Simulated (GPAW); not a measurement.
# Quasiparticle gap of RbCl (Fm-3m) in GPAW, part 2 of 2

Aim: the G0W0 gap of RbCl (Fm-3m) on PBE, step by step.

GPAW 26.7.0; PBE and many-body steps on it, plane waves. Known limits of the many-body steps: not at the basis limit; no spin-orbit coupling.

So far. Step 3 (Bands along the symmetry lines): The gap is 5.005 eV, as in the run before at this level. Step 4 (Empty states on the mesh, 4×4×4 mesh, 306 bands): On this mesh the gap is 5.005 eV.

## 5. Screening and self-energy, 4×4×4 mesh, 296 bands, screening to 150 eV

G0W0 replaces the xc potential by the self-energy, built once from these orbitals. Only a window of levels is corrected, while the sums run over the empty bands that the input names.

This step: G0W0 on PBE, plane waves, PAW.

Contents of run.py:

```python
import json
import numpy as np
from gpaw.mpi import world
from gpaw.response.g0w0 import G0W0

gw = G0W0('full.gpw',
    filename='gw',
    kpts=[0],
    bands=(6, 10),
    ecut=150,
    nbands=296,
    integrate_gamma='WS',
    ppa=True)
gw.calculate()
res = {mode: {k: v for k, v in r.items() if k != 'sigma_eskwn'}
       for mode, r in gw.all_results.items()}

if world.rank == 0:
    with open('result.json', 'w') as f:
        json.dump(res, f, default=lambda x: x.tolist())
```

Started as:

```bash
$ mpirun -n 4 gpaw python run.py
```

Numbers of over 12 decimals in the logs are rounded to 6 here.

The log of the run:

```text
Using integrator: PointIntegrator
FrequencyGridDescriptor(from 0.000+0.000j to 0.000+27.211j eV, 2 points)
Nonperiodic BCs:  [False False False]
Using integrator: PointIntegrator
FrequencyGridDescriptor(from 0.000+0.000j to 0.000+27.211j eV, 2 points)
Nonperiodic BCs:  [False False False]
  ___  _ _ _
 |   || | | |
 | | || | | |
 |__ ||_____|
 |___|

BZ k-points: Symmetries present (total): 48

  [... matrices ...]
64 k-points: 4 x 4 x 4 Monkhorst-Pack grid + [1/8,1/8,1/8]
8 k-points in the irreducible part of the Brillouin zone
       k-points in crystal coordinates                weights
   0:     0.00000000    0.00000000    0.00000000          1/64
   1:     0.25000000    0.25000000    0.00000000          6/64
   2:     0.25000000    0.25000000    0.25000000          8/64
   3:     0.50000000    0.25000000   -0.25000000          6/64
   4:     0.50000000    0.25000000    0.25000000         12/64
   5:     0.50000000    0.50000000    0.00000000          3/64
   6:     0.50000000    0.50000000    0.25000000         24/64
   7:     0.50000000    0.50000000    0.50000000          4/64

Distributing spins, k-points and bands (1 x 1 x 4) over 4 processes
Number of blocks: 1

Quasi particle states:
k-points (IBZ indices): [0]
Band range: (6, 10)
  [... matrices ...]
Computational parameters:
Plane wave cut-off: 150 eV
Number of bands: 296
Coulomb cutoff: None
Broadening: 0.1 eV

fxc modes: GW
Kernel: RPA
Using Godby-Needs plasmon-pole approximation:
  Fitting energy: i*E0, E0 = 1.000 Hartree
Summing all q:

Calculating screened Coulomb potential
No Coulomb truncation
FrequencyGridDescriptor(from 0.000+0.000j to 0.000+27.211j eV, 2 points)
Removing empty qpoint cache files...

Calculating chi0 body with:
    Ground state adapter containing:
    Number of spins: 1
    Number of kpoints: 64
    Number of irreducible kpoints: 8
    Number of completely occupied states: 8
    Number of partially occupied states: 8
    Occupied states memory: 1.6875 M / cpu

    Linear response parametrization:
    q_c: [0.0, 0.0, 0.0]
    Number of frequency points: 2
    Planewave cutoff: 150.0
    Number of bands: 296
    Number of planewaves: 307
    Broadening (eta): 1e-06
    comm.size: 4
    kncomm.size: 4
    blockcomm.size: 1

    Memory estimate of potentially large arrays:
        chi0_wGG: 2.876251 M / cpu
Integrating chi0 body.

Symmetries of q_c:
    Direct symmetries (Uq -> q): 48
    Indirect symmetries (TUq -> q): 0
In total 48 allowed symmetries.

  [... matrices ...]
8 groups of equivalent kpoints. 87.5% reduction.

Integral kind: response function
Integrating chi0 head and wings.

Symmetries of q_c:
    Direct symmetries (Uq -> q): 48
    Indirect symmetries (TUq -> q): 0
In total 48 allowed symmetries.

  [... matrices ...]
8 groups of equivalent kpoints. 87.5% reduction.

Integral kind: response function wings

Calculating chi0 body with:
    Ground state adapter containing:
    Number of spins: 1
    Number of kpoints: 64
    Number of irreducible kpoints: 8
    Number of completely occupied states: 8
    Number of partially occupied states: 8
    Occupied states memory: 1.6875 M / cpu

    Linear response parametrization:
[... the further q-points ...]

Results:
f:      Occupation numbers
eps:     KS-eigenvalues [eV]
vxc:     KS vxc [eV]
exx:     Exact exchange [eV]
sigma:   Self-energies [eV]
dsigma:  Self-energy derivatives
Z:       Renormalization factors
qp:      QP-energies [eV]

k-point 0 (0): (0.000, 0.000, 0.000)                GW
band       f     eps     vxc     exx   sigma  dsigma       Z      qp
                                                                   GW
   6   1.000  -0.219 -16.227 -20.648   1.825  -0.268   0.789  -2.267
   7   1.000  -0.219 -16.227 -20.648   1.825  -0.268   0.789  -2.267
   8   0.000   4.786  -7.697  -4.119  -2.879  -0.135   0.881   5.401
   9   0.000   7.767  -8.240  -3.917  -2.959  -0.133   0.882   8.971
```

The job ended after 78 s (4 MPI ranks of Arm Neoverse V2, shared host; peak memory 1.4 GiB; 5.2 min of CPU time).

Numbers from this step:

| Quantity | Value |
| --- | --- |
| G0W0 gap on the points computed | 7.668 eV |
| least direct G0W0 gap on the computed points | 7.668 eV |
| Z at the valence top | 0.7887 |
| Z at the conduction bottom | 0.8811 |
| starting gap on the mesh | 5.005 eV |
| k of the valence top | 0, 0, 0 |
| k of the conduction bottom | 0, 0, 0 |

The gap on the mesh goes from 5.01 eV to 7.67 eV, a correction of +2.66 eV.

Limits: finite bands, cutoff and mesh; no spin-orbit coupling. v1 is the top filled band, c1 the lowest empty one. The levels before and after the correction (eV, zero at the valence-band top of each column):

```
           conduction bottom  valence top
Kohn-Sham               5.01         0.00
     G0W0               7.67         0.00
```

```
             level  energy (eV)
Kohn-Sham  Γ v2-v1        0.000
Kohn-Sham     Γ c1        5.005
Kohn-Sham     Γ c2        7.987
     G0W0  Γ v2-v1        0.000
     G0W0     Γ c1        7.668
     G0W0     Γ c2       11.238
```

## 6. Where the time went

Times are wall times on 4 MPI ranks of Arm Neoverse V2, shared host, good to a factor of about two.

```
                          step   time  share  memory (GiB)
                  ground state  4.7 s    5 %          0.62
bands along the symmetry lines  7.3 s    7 %          0.67
      empty states on the mesh   10 s   10 %           1.4
     screening and self-energy   78 s   78 %           1.4
```

## 7. Summary of results

| Property | Result |
| --- | --- |
| PBE gap | 5.01 eV, direct |
| G0W0 gap on the mesh | 7.67 eV |
| GW settings | 4×4×4 mesh, 296 bands, screening to 150 eV, Godby-Needs plasmon pole |
| known limits | not at the basis limit; no spin-orbit coupling |

What this shows: G0W0 moves the gap on the mesh from 5.01 eV to 7.67 eV (+2.66 eV), with Z of 0.79 and 0.88 at the edges. Only 1 of the mesh's irreducible points was corrected, so a valley elsewhere could overtake. The dearest step here is «screening and self-energy». Bands and cutoff are finite, so the gap is not at the basis limit. The miss can reach some tenths of an eV and take either sign; the mesh is an error of its own. These stock PAW sets were not made for GW. In the G0W0 run levels were corrected at 1 k point alone, so a gap called «on the mesh» is the least over those, and an edge elsewhere would be missed. The many-body steps are scalar-relativistic: spin-orbit coupling is not in them.

[Paths, hosts, dates, memory and timing lines, banners, echoed tables and standing remarks are left out of the program output.]

[Logs are printed without paths, hosts, clocks, repeated set-up lines and the standing remarks that a program may print on its own settings, such as how far it seeks lower states.]

[Runs of the session that timed out or met a known fault of the program may be left out.]

[Hosts, paths, dates, database ids (printed as entryN), source tags and the programs' standing remarks are cut or masked in the printed files.]
